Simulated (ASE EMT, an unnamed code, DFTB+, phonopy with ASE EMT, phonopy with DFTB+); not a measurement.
# CuPd (Skaergaardite): a ladder of cost for phonons

Aim: how near do cheap force models come to DFT for the phonons of CuPd (Skaergaardite)?

Program: the unnamed code. Level of theory: DFT PBEsol, scalar-relativistic, plane waves, PAW (first level). Results are calculated unless marked as measured.

The database entry behind the starting cell differs from later determinations by our own check (about 0.35 % long), so it need not match the best structure at ambient conditions.

## 1. Starting point

The structure is cubic, space group Pm-3m (No. 221). The conventional cell has a = 2.988 Å, b = 2.988 Å, c = 2.988 Å, α = 90.00°, β = 90.00°, γ = 90.00°. Cu has 8 Pd at 2.59 Å nearest. Nearest to Pd lie 8 Cu at 2.59 Å. Farther neighbours are not listed.

As a file:

```cif
data_structure
_symmetry_space_group_name_H-M 'Pm-3m'
_symmetry_Int_Tables_number 221
_cell_length_a 2.9880
_cell_length_b 2.9880
_cell_length_c 2.9880
_cell_angle_alpha 90.000
_cell_angle_beta 90.000
_cell_angle_gamma 90.000
_cell_volume 26.68
loop_
_atom_site_label
_atom_site_type_symbol
_atom_site_symmetry_multiplicity
_atom_site_Wyckoff_symbol
_atom_site_fract_x
_atom_site_fract_y
_atom_site_fract_z
_atom_site_occupancy
Cu1 Cu 1 a 0.00000 0.00000 0.00000 1
Pd1 Pd 1 b 0.50000 0.50000 0.50000 1
```

## 2. A probe with smearing

A cheap run with smearing and empty bands tells whether the crystal has a gap, which sets the smearing width and the k meshes later on.

input.yaml

```yaml
crystal:
  lattice:
    - [2.988, 0.0, 0.0]
    - [0.0, 2.988, 0.0]
    - [0.0, 0.0, 2.988]
  atoms:
    - { symbol: Cu, position: [0.0, 0.0, 0.0] }
    - { symbol: Pd, position: [0.5, 0.5, 0.5] }
kpoints:
  mp_grid: { grid: [6, 6, 6] }
hamiltonian:
  xc: pbesol
scf:
  occupations: { method: gaussian, width: 0.1 }
output:
  forces: true
  stress: true
  eigenvalues: true
```

Launch:

```sh
$ dft run input.yaml --threads 2 --pin off --max-ram 5120MiB --backend cpu --events-out ev --progress --plain --runs-dir out
```

Numbers of over 12 decimals in the logs are rounded to 6 here.

Log:

```text
Engine: dft, x86_64-unknown-linux-gnu
Pseudopotentials: kind: paw
Pseudopotential: Cu, paw, valence charge 19, recommended cutoff 420 eV (normal), Cu.paw
Pseudopotential: Pd, paw, valence charge 18, recommended cutoff 420 eV (normal), Pd.paw
Functional definition: PBEsol
  exchange = pbesol_x
  correlation = pbesol_c
Crystal: 2 atoms, lattice volume = 26.677 Å³
Basis set: ecut = 420 eV, 485 PW (Γ), exchange–correlation on 40×40×40 points (8 copies of the dense FFT grid, shifted against one another)
Bands: 23, of which v1, the nominal top of the filled ones, is band 19 counted from 1 (18 counted from 0)
Symmetry: 48 space group operations
Space group: Pm-3m (ITA 221), of the structure as read, at distance tolerance 3.0e-5 Å
k-points: 20 of 216
Non-local potential: Cu, projectors of the file, l = 0: 3, l = 1: 2, l = 2: 3, l = 3: 1
Non-local potential: Pd, projectors of the file, l = 0: 2, l = 1: 2, l = 2: 2, l = 3: 1
[...]
E_ewald      = -6004.847285
  E_core_change = 0.508726  (= ΣΔE_core)
  E_smearing   = -0.001083  (= −TS)
  E_closure    = 0.000000  (closes the sum)
  Σ components = -13495.632143   (vs F -13495.632143, Δ=0.00e0)
--- Forces (eV/Å), atoms counted from 1 ---
  atom   1  Cu    -0.00000000    -0.00000000     0.00000000
  atom   2  Pd     0.00000000    -0.00000000    -0.00000000
  max |Σ_I F_I| component: 1.38e-29 eV/Å
--- Stress (GPa, compression-positive) ---
       -4.055681       0.000000       0.000000
        0.000000      -4.055681       0.000000
        0.000000       0.000000      -4.055681
  P = ⅓ Tr σ = -4.0557 GPa (-40.557 kbar)
--- Band table (eV; the first three rows and the last of 20) ---
  k-point 0: bands = [... 15 lower, 16.7574, 17.7231, 17.7231, 17.7231, 26.6758, 26.6758, 26.6758, 33.7731]
  k-point 1: bands = [... 15 lower, 16.8420, 17.2737, 17.2737, 17.5710, 24.1538, 27.7236, 27.7236, 33.4090]
  k-point 2: bands = [... 15 lower, 16.4452, 16.4452, 17.0523, 17.1711, 20.6434, 30.3023, 30.3023, 32.6984]
  k-point 19: bands = [... 15 lower, 16.6509, 17.6286, 17.6286, 24.1170, 25.7051, 25.7051, 25.7051, 27.0909]
[key lines of the parts left out:]
SCF converged after 6 iterations
Free energy (F): -13495.632143 eV
Fermi energy:    18.006270 eV
```

The job ended after 0.32 s (2 threads of AMD EPYC 9R45, shared host; peak memory 0.34 GiB; 0.51 s of CPU time).

Worked out from the results:

```yaml
pressure: -4.056 GPa
volume_per_atom: 13.34 Å³
gap_on_the_k_mesh: 0 eV
```

No gap opens on this mesh, so smearing is kept; the start stands at -4.1 GPa.

## 3. Relaxing the cell and atoms

Harmonic phonons need atoms free of forces, and the cell at zero pressure is wanted, so the reference level first brings cell and atoms to rest.

input.yaml, the sections that differ from step 2:

```yaml
kpoints:
  mp_grid: { grid: [12, 12, 12] }
output:
  forces: true
  stress: true
  eigenvalues: true
  write_density: true
  write_potential: true
  elf: true
  volumetric_format: npy
relax:
  adjacent_minimum: "off"
  f_tol: 0.005
  max_steps: 80
  cell: { stress_tol: 0.05 }
# crystal, hamiltonian, scf: as in step 2
```

Log:

```text
[...]
Crystal: 2 atoms, lattice volume = 26.677 Å³
Basis set: ecut = 420 eV, 485 PW (Γ), exchange–correlation on 40×40×40 points (8 copies of the dense FFT grid, shifted against one another)
Bands: 23, of which v1, the nominal top of the filled ones, is band 19 counted from 1 (18 counted from 0)
Symmetry: 48 space group operations
[...]
k-points: 84 of 1728
[...]
SCF iter   1: F=—  HF=-13495.640946 eV  |F-HF|=—  |Δ(HF+E_count)|=         —  Δρ=1.55e-2  dr2=3.78e-2  ethr=1.77e-3  ⟨swp⟩=5.4  Hψ=7946  notcnv=0
[...]
SCF iter   6: F=-13495.632605 eV  HF=-13495.632605 eV  |F-HF|=7.09e-10  |Δ(HF+E_count)|=   4.20e-8  Δρ=1.92e-6  dr2=5.91e-10  ethr=2.70e-10  ⟨swp⟩=8.6  Hψ=11656  notcnv=0
SCF 1 converged in 6 iterations: F = -13495.632605 eV  dr2 = 5.91e-10
[...]
relax step   1: F+E_penalty+E_count = -13495.63260531 eV  Δ(F+E_penalty+E_count) = +0.000e0 eV  max|allowed force component| = 2.899e-29 eV/Å  Δτ_max = 0.0000 Å  P = -4.634 GPa  Ω = 26.677 Å³  (6 SCF iters, dr2 threshold 1.00e-7 eV, accepted)
[...]
relax step   2: F+E_penalty+E_count = -13495.64349911 eV  Δ(F+E_penalty+E_count) = -1.089e-2 eV  max|allowed force component| = 1.236e-29 eV/Å  Δτ_max = 0.0000 Å  P = +0.036 GPa  Ω = 25.964 Å³  energy of the carried Pulay correction = +3.566e-4 eV  (6 SCF iters, dr2 threshold 2.00e-7 eV, accepted)
[...]
relax step   4: F+E_penalty+E_count = -13495.64309952 eV  Δ(F+E_penalty+E_count) = +3.037e-6 eV  max|allowed force component| = 7.560e-31 eV/Å  Δτ_max = 0.0000 Å  P = -0.003 GPa  Ω = 25.972 Å³  energy of the carried Pulay correction = -4.396e-6 eV  (6 SCF iters, accepted)
[...]
relax step   5: F+E_penalty+E_count = -13495.64310842 eV  Δ(F+E_penalty+E_count) = -8.893e-6 eV  max|allowed force component| = 1.032e-29 eV/Å  Δτ_max = 0.0000 Å  P = -0.004 GPa  Ω = 25.972 Å³  stress off target by 4.10e-3 GPa  SCF on the basis re-selected at this cell (its energy is not comparable with the rows above)  (8 SCF iters)
basis re-selected at this cell: Δ(F+E_penalty+E_count) = -8.893e-6 eV, ΔP = -0.001 GPa vs the last step (what re-selecting the basis moved, of the pressure what is left beyond the Pulay correction that the steps carried, after the strain that the cell walked since its last selection, with what the two solves' SCF thresholds leave and, on support functions, any second-order correction that the steps lacked; it is no m [...]
SCF converged after 8 iterations
Free energy (F): -13495.643108 eV
[...]
Internal energy: -13495.635460 eV  (E = F + TS)
E sigma→0 (E₀):  -13495.639284 eV
Entropy (-TS):   -0.007648 eV (-3.824 meV/atom)
Fermi energy:    18.418659 eV
[...]
--- Stress (GPa, compression-positive) ---
       -0.004101       0.000000      -0.000000
        0.000000      -0.004101      -0.000000
       -0.000000      -0.000000      -0.004101
  P = ⅓ Tr σ = -0.0041 GPa (-0.041 kbar)
--- Band table (eV; the first three rows and the last of 84) ---
  k-point 0: bands = [... 15 lower, 17.3131, 18.3283, 18.3283, 18.3283, 27.4304, 27.4304, 27.4304, 34.6668]
  k-point 1: bands = [... 15 lower, 17.3362, 18.1971, 18.1971, 18.2880, 26.6156, 27.7145, 27.7145, 34.5566]
  k-point 2: bands = [... 15 lower, 17.4020, 17.8578, 17.8578, 18.1708, 24.8933, 28.5095, 28.5095, 34.2581]
  k-point 83: bands = [... 15 lower, 17.1859, 18.2591, 18.2591, 24.8988, 26.4633, 26.4633, 26.4633, 27.9104]
--- Relaxed structure (3 steps of the walk, 3 accepted, 2 SCFs on fresh bases) ---
  F+E_penalty+E_count = -13495.64310842 eV   max|allowed force component| = 1.032e-29 eV/Å   (the final SCF, on the basis selected at the relaxed cell)
  cell:  # Å, volume = 25.9720 Å³
    - [2.961433, 0, 0]
    - [0, 2.961433, 0]
    - [0, 0, 2.961433]
  atoms:
    - { symbol: Cu, position: [0, 0, 0] }
    - { symbol: Pd, position: [0.5, 0.5, 0.5] }
```

The job ended after 3.1 s (2 threads; peak memory 0.42 GiB; 5.8 s of CPU time).

Step by step:

| step | energy less that of the first step (eV) | largest force component (eV/Å) | pressure (GPa) | volume (Å³) |
| --- | --- | --- | --- | --- |
| 1 | 0.0000 | 0.0000 | -4.63 | 26.68 |
| 2 | -0.0109 | 0.0000 | 0.04 | 25.96 |
| 3* | -0.0105 | 0.0000 | 0.06 | 25.96 |
| 4 | -0.0105 | 0.0000 | 0.00 | 25.97 |
| 5* | -0.0105 | 0.0000 | 0.00 | 25.97 |

Relaxation steps marked * repeat the geometry before them on a plane-wave basis chosen anew for their cell, so energy and pressure can jump there.

Forces are held to the 48 operations that the run works with; a distortion that breaks them can't arise in this run.

| conventional cell, symmetrised | before | after | change |
| --- | --- | --- | --- |
| a (Å) | 2.988 | 2.961 | -0.9 % |
| b (Å) | 2.988 | 2.961 | -0.9 % |
| c (Å) | 2.988 | 2.961 | -0.9 % |
| volume (Å³/atom) | 13.34 | 12.99 | -2.6 % |

Final coordinates:

```
Cu Pd
1.0
     2.96143    0.00000    0.00000
     0.00000    2.96143    0.00000
     0.00000    0.00000    2.96143
Cu Pd
1 1
Direct
  0.00000 0.00000 0.00000
  0.50000 0.50000 0.50000
```

Numbers from this step:

* pressure: -0.004101 GPa
* volume per atom: 12.99 Å³

## 4. Tight relaxation

Linear response wants forces and stress near zero, so the relaxation is tightened. Mesh or smearing change with it, which can move the cell a little.

input.yaml

```yaml
crystal:
  lattice:
    - [2.9614329456, 0.0, 0.0]
    - [0.0, 2.9614329456, 0.0]
    - [0.0, 0.0, 2.9614329456]
  atoms:
    - { symbol: Cu, position: [0.0, 0.0, 0.0] }
    - { symbol: Pd, position: [0.5, 0.5, 0.5] }
kpoints:
  mp_grid: { grid: [12, 12, 12] }
hamiltonian:
  xc: pbesol
scf:
  occupations: { method: methfessel_paxton, width: 0.15 }
output:
  forces: true
  stress: true
  eigenvalues: true
relax:
  adjacent_minimum: "off"
  f_tol: 0.001
  max_steps: 60
  cell: { stress_tol: 0.01 }
```

Log:

```text
[...]
Crystal: 2 atoms, lattice volume = 25.972 Å³
Basis set: ecut = 420 eV, 485 PW (Γ), exchange–correlation on 40×40×40 points (8 copies of the dense FFT grid, shifted against one another)
Bands: 23, of which v1, the nominal top of the filled ones, is band 19 counted from 1 (18 counted from 0)
Symmetry: 48 space group operations
[...]
k-points: 84 of 1728
[...]
SCF iter   1: F=—  HF=-13495.645995 eV  |F-HF|=—  |Δ(HF+E_count)|=         —  Δρ=1.57e-2  dr2=3.65e-2  ethr=1.77e-3  ⟨swp⟩=5.1  Hψ=7865  notcnv=0
[...]
SCF iter   6: F=-13495.638173 eV  HF=-13495.638173 eV  |F-HF|=2.09e-10  |Δ(HF+E_count)|=   5.40e-8  S|Δr|=    0.00e0  Δρ=1.94e-6  dr2=2.50e-10  ethr=2.70e-10  ⟨swp⟩=5.2  Hψ=6966  notcnv=0
SCF 1 converged in 6 iterations: F = -13495.638173 eV  dr2 = 2.50e-10
[...]
relax step   1: F+E_penalty+E_count = -13495.63817308 eV  Δ(F+E_penalty+E_count) = +0.000e0 eV  max|allowed force component| = 2.235e-29 eV/Å  Δτ_max = 0.0000 Å  P = -0.048 GPa  Ω = 25.972 Å³  (6 SCF iters, dr2 threshold 1.00e-7 eV, accepted)
[...]
relax step   2: F+E_penalty+E_count = -13495.63817747 eV  Δ(F+E_penalty+E_count) = -4.391e-6 eV  max|allowed force component| = 3.024e-29 eV/Å  Δτ_max = 0.0000 Å  P = -0.002 GPa  Ω = 25.966 Å³  energy of the carried Pulay correction = +3.394e-6 eV  (3 SCF iters, dr2 threshold 5.71e-9 eV, accepted)
[...]
relax step   3: F+E_penalty+E_count = -13495.63816857 eV  Δ(F+E_penalty+E_count) = +8.907e-6 eV  max|allowed force component| = 2.419e-29 eV/Å  Δτ_max = 0.0000 Å  P = -0.001 GPa  Ω = 25.966 Å³  stress off target by 9.49e-4 GPa  SCF on the basis re-selected at this cell (its energy is not comparable with the rows above)  (6 SCF iters)
[...]
SCF converged after 6 iterations
Stability not checked: this state was not tested for a lower state beside it, because cold or Methfessel-Paxton smearing, or corrected tetrahedra, fill the levels in a way that the test cannot read (fill_not_monotonic; see scf.lower_state_search)
Free energy (F): -13495.638169 eV
[...]
Internal energy: -13495.641367 eV  (E = F + TS)
E sigma→0 (E₀):  -13495.638968 eV
Entropy (-TS):   0.003198 eV (1.599 meV/atom)
Fermi energy:    18.404531 eV
[...]
--- Stress (GPa, compression-positive) ---
       -0.000949      -0.000000       0.000000
        0.000000      -0.000949       0.000000
        0.000000       0.000000      -0.000949
  P = ⅓ Tr σ = -0.0009 GPa (-0.009 kbar)
--- Band table (eV; the first three rows and the last of 84) ---
  k-point 0: bands = [... 15 lower, 17.3168, 18.3353, 18.3353, 18.3353, 27.4371, 27.4371, 27.4371, 34.6755]
  k-point 1: bands = [... 15 lower, 17.3399, 18.2039, 18.2039, 18.2951, 26.6225, 27.7213, 27.7213, 34.5650]
  k-point 2: bands = [... 15 lower, 17.4058, 17.8642, 17.8642, 18.1780, 24.9003, 28.5166, 28.5166, 34.2656]
  k-point 83: bands = [... 15 lower, 17.1851, 18.2720, 18.2720, 24.9036, 26.4706, 26.4706, 26.4706, 27.9192]
--- Relaxed structure (2 steps of the walk, 2 accepted, 1 SCFs on fresh bases) ---
[...]
cell:  # Å, volume = 25.9656 Å³
    - [2.961188, 0, 0]
    - [0, 2.961188, 0.0]
    - [0, 0.0, 2.961188]
  atoms:
    - { symbol: Cu, position: [0, 0, 0] }
    - { symbol: Pd, position: [0.500000, 0.500000, 0.500000] }
```

Run time: 1.8 s. Hardware: 2 threads; peak memory 0.42 GiB; 3.2 s of CPU time.

Little changed from the start: no atom moved by 0.005 Å and no cell edge by 0.1 %.

Numbers from this step:

* pressure: -9.49e-4 GPa
* volume per atom: 12.98 Å³

The pressure is down to 9.5e-4 GPa, small enough for phonons.

## 5. Linear response in the unnamed code

Linear response needs no supercell and no finite shift, so it serves as the reference.

input.yaml

```yaml
crystal:
  lattice:
    - [2.9611879797, 0.0, 0.0]
    - [0.0, 2.9611879797, 0.0]
    - [0.0, 0.0, 2.9611879797]
  atoms:
    - { symbol: Cu, position: [0.0, 0.0, 0.0] }
    - { symbol: Pd, position: [0.5, 0.5, 0.5] }
kpoints:
  mp_grid: { grid: [12, 12, 12] }
hamiltonian:
  xc: pbesol
scf:
  occupations: { method: methfessel_paxton, width: 0.15 }
output:
  eigenvalues: true
phonons:
  method: dfpt
  qmesh: [3, 3, 3]
  temperatures: { t_max: 1000, t_step: 50 }
  qpath:
    path:
      - [[0.0, 0.0, 0.0], [0.0, 0.5, 0.0], [0.5, 0.5, 0.0], [0.0, 0.0, 0.0], [0.5, 0.5, 0.5], [0.0, 0.5, 0.0]]
      - [[0.5, 0.5, 0.5], [0.5, 0.5, 0.0]]
    npoints: 12
```

Log:

```text
[...]
Crystal: 2 atoms, lattice volume = 25.966 Å³
Basis set: ecut = 420 eV, 485 PW (Γ), exchange–correlation on 40×40×40 points (8 copies of the dense FFT grid, shifted against one another)
Bands: 23, of which v1, the nominal top of the filled ones, is band 19 counted from 1 (18 counted from 0)
Symmetry: 48 space group operations
k-points: 84 of 1728
[...]
SCF iter   1: F=—  HF=-13495.645964 eV  |F-HF|=—  |Δ(HF+E_count)|=         —  Δρ=1.57e-2  dr2=3.65e-2  ethr=1.77e-3  ⟨swp⟩=5.1  Hψ=7863  notcnv=0
[...]
SCF iter   7: F=-13495.638169 eV  HF=-13495.638169 eV  |F-HF|=0.00e0  |Δ(HF+E_count)|=  7.28e-12  S|Δr|=    0.00e0  Δρ=1.05e-7  dr2=5.25e-13  ethr=1.00e-12  ⟨swp⟩=6.7  Hψ=9284  notcnv=0
SCF 1 converged in 7 iterations: F = -13495.638169 eV  dr2 = 5.25e-13
[...]
phonons: the bands overlap, so this run is a metal and interpolates without the dipole-dipole term. If the crystal is really an insulator or semiconductor, its LO-TO splitting is missing
NSCF: frozen V_eff on 84 k-points
WARN: eigensolver did not converge (k=50): 1 band(s) unlocked after 20 sweeps at ethr=1.07e-12 eV (storage-precision floor; scheduled 1.00e-12 eV) (lowest unlocked band 22, counted from 0; max residual 2.30e-6 eV among the unlocked bands, 2.30e-6 eV over every band; other slots of this pass that fall short are told together in one closing line; warning suppressed until the next SCF loop or pass starts)
[...]
DFPT response loops at q = (0, 0, 0) (fractional): preconditioner auto → Kerker (q_TF=auto, 2.894 Å⁻¹) (partly filled bands, converged f_vac=0.000); β = 1.00, the filter's whole step (`scf.mixing.beta` (0.50) is not read by the response loops under this deck's `scf.mixing.preconditioner`; to damp them name `kerker` or `kerker_dos`, under which they read `scf.mixing.beta`, and type it under 1.00, their step now; both keys bind the ground state too); Broyden in place of MSR1
[...]
SCF converged after 7 iterations
[...]
Free energy (F): -13495.638169 eV
[...]
Internal energy: -13495.641367 eV  (E = F + TS)
E sigma→0 (E₀):  -13495.638968 eV
Entropy (-TS):   0.003198 eV (1.599 meV/atom)
Fermi energy:    18.404531 eV
[...]
--- Band table (eV; the first three rows and the last of 84) ---
  k-point 0: bands = [... 15 lower, 17.3168, 18.3353, 18.3353, 18.3353, 27.4371, 27.4371, 27.4371, 34.6755]
  k-point 1: bands = [... 15 lower, 17.3399, 18.2039, 18.2039, 18.2951, 26.6225, 27.7213, 27.7213, 34.5650]
  k-point 2: bands = [... 15 lower, 17.4058, 17.8642, 17.8642, 18.1780, 24.9003, 28.5166, 28.5166, 34.2656]
  k-point 83: bands = [... 15 lower, 17.1851, 18.2720, 18.2720, 24.9036, 26.4706, 26.4706, 26.4706, 27.9192]
--- Phonons (Γ-DFPT): 2 representative perturbations + reference (Σ response iterations 8) ---
  ASR residual: 3.308e-5 → 0.000e0 eV/Å²; symmetrization residual: 1.004e-5 eV/Å²
  ASR residual per site (eV/Å²): 1.76e-5 3.31e-5
  Γ frequencies (cm⁻¹): 0.00 0.00 0.00 224.25 224.25 224.25
--- Phonons (arbitrary-q DFPT): 4 irreducible q on the 3×3×3 mesh ---
  q = [0.0000, 0.0000, 0.0000] (star 1, of the zone-centre solve; hermiticity 2.73e-6, symmetrization 1.97e-12): 0.00 0.00 0.00 224.25 224.25 224.25
  q = [0.0000, 0.0000, 0.3333] (star 6, 4 solved perturbations in 1848 linear systems a pass and spin channel, the states on 588 of 1728 k-point pairs; hermiticity 8.82e-7, symmetrization 1.17e-10): 109.77 109.77 141.54 202.80 202.80 215.95
[...]
q = [0.3333, 0.3333, 0.3333] (star 8, 2 solved perturbations on 936 of 1728 k-point pairs; hermiticity 1.99e-6, symmetrization 8.38e-13): 105.15 124.20 124.20 209.74 209.74 221.61
  sum rule: each row above includes the acoustic sum rule's correction from the zone centre's row sums; it moved no ω² by more than (0.29 cm⁻¹)²
  mesh force constants: q→R imaginary residual 1.42e-16; ASR residual 3.308e-5 → 0.000e0 eV/Å²; symmetrization residual 7.105e-15 eV/Å²
  interpolated dispersion: 74 rows × 6 modes
  density of states and harmonic sums: on the 21×21×21 q-mesh, interpolated from the force constants of a 3×3×3 supercell (no non-analytic term)
  largest difference from the sums on the solved wave vectors: F 2.34e-2 eV, S 3.29e-5 and C_V 9.55e-6 eV/K
  zero-point energy: 0.059725 eV/cell   skipped modes (ω ≤ 0): 3   left out of the sums: 5.40e-5 of the cell's modes: C_V's classical limit lies that fraction below 3 k_B per atom; for a crystal, a wire or a layer, F and S can be off by more, and a phonons.interpolated_qmesh denser along its periods is the remedy for the sampling
```

Elapsed: 77 s, on 2 threads; peak memory 1.8 GiB; 2.5 min of CPU time.

Numbers from this step:

```yaml
sum_rule_residual_before_enforcement: 3.31e-5 eV/Å²
lowest_frequency_on_the_path: 0 cm⁻¹
share_of_modes_beyond_3i_cm_minus1_on_the_dense_interpolated_mesh: 0
mean_frequency: 160.6 cm⁻¹
debye_temperature_second_moment: 317 K
logarithmic_mean_frequency: 147.2 cm⁻¹
highest_optical_zone_centre_mode_no_lo_to_term: 224.2 cm⁻¹
lowest_optical_zone_centre_mode: 224.2 cm⁻¹
lowest_mode_on_the_q_mesh_acoustic_ones_at_the_zone_centre_apart: 43.99 cm⁻¹
zero_point_energy_per_atom: 29.86 meV
heat_capacity_at_300_k: 23.61 J/(mol atoms K)
vibrational_entropy_at_300_k: 34.30 J/(mol atoms K)
```

Frequencies (cm⁻¹) at each irreducible wavevector; negative means imaginary. Frequencies by wavevector:

| q (fractions) | star | mode 1 | mode 2 | mode 3 | mode 4 | mode 5 | mode 6 |
| --- | --- | --- | --- | --- | --- | --- | --- |
| 0 0 0 | 1 | 0 | 0 | 0 | 224.2 | 224.2 | 224.2 |
| 0 0 0.3333 | 6 | 109.8 | 109.8 | 141.5 | 202.8 | 202.8 | 215.9 |
| 0 0.3333 0.3333 | 12 | 43.99 | 125.9 | 126.2 | 190.4 | 220.3 | 239.2 |
| 0.3333 0.3333 0.3333 | 8 | 105.2 | 124.2 | 124.2 | 209.7 | 209.7 | 221.6 |

No LO-TO term; unit eigenvectors of the mass-weighted matrix. Modes at Γ, with each element's share of the kinetic energy:

| mode | frequency (cm⁻¹) | symmetry | Cu % | Pd % |
| --- | --- | --- | --- | --- |
| 1 | 0.0 | T1u | 37 | 63 |
| 2 | 0.0 | T1u | 37 | 63 |
| 3 | 0.0 | T1u | 37 | 63 |
| 4 | 224.2 | T1u | 63 | 37 |
| 5 | 224.2 | T1u | 63 | 37 |
| 6 | 224.2 | T1u | 63 | 37 |

Displacements in mode 4 (224.2 cm⁻¹), the largest set to 1:
```
Cu1  0.00  0.00  1.00
Pd2  0.00  0.00 -0.60
```

The lowest mode on the 3×3×3 mesh, acoustic ones at Γ apart, lies at 44 cm⁻¹.

(Part 1 of 4 ends here.)

[Host names and launcher messages were left out of these logs when they were recorded.]

[Logs are printed without paths, hosts, clocks, repeated set-up lines and the standing remarks that a program may print on its own settings, such as how far it seeks lower states.]

[Hosts, paths, dates, database ids (printed as entryN), source tags and the programs' standing remarks are cut or masked in the printed files.]
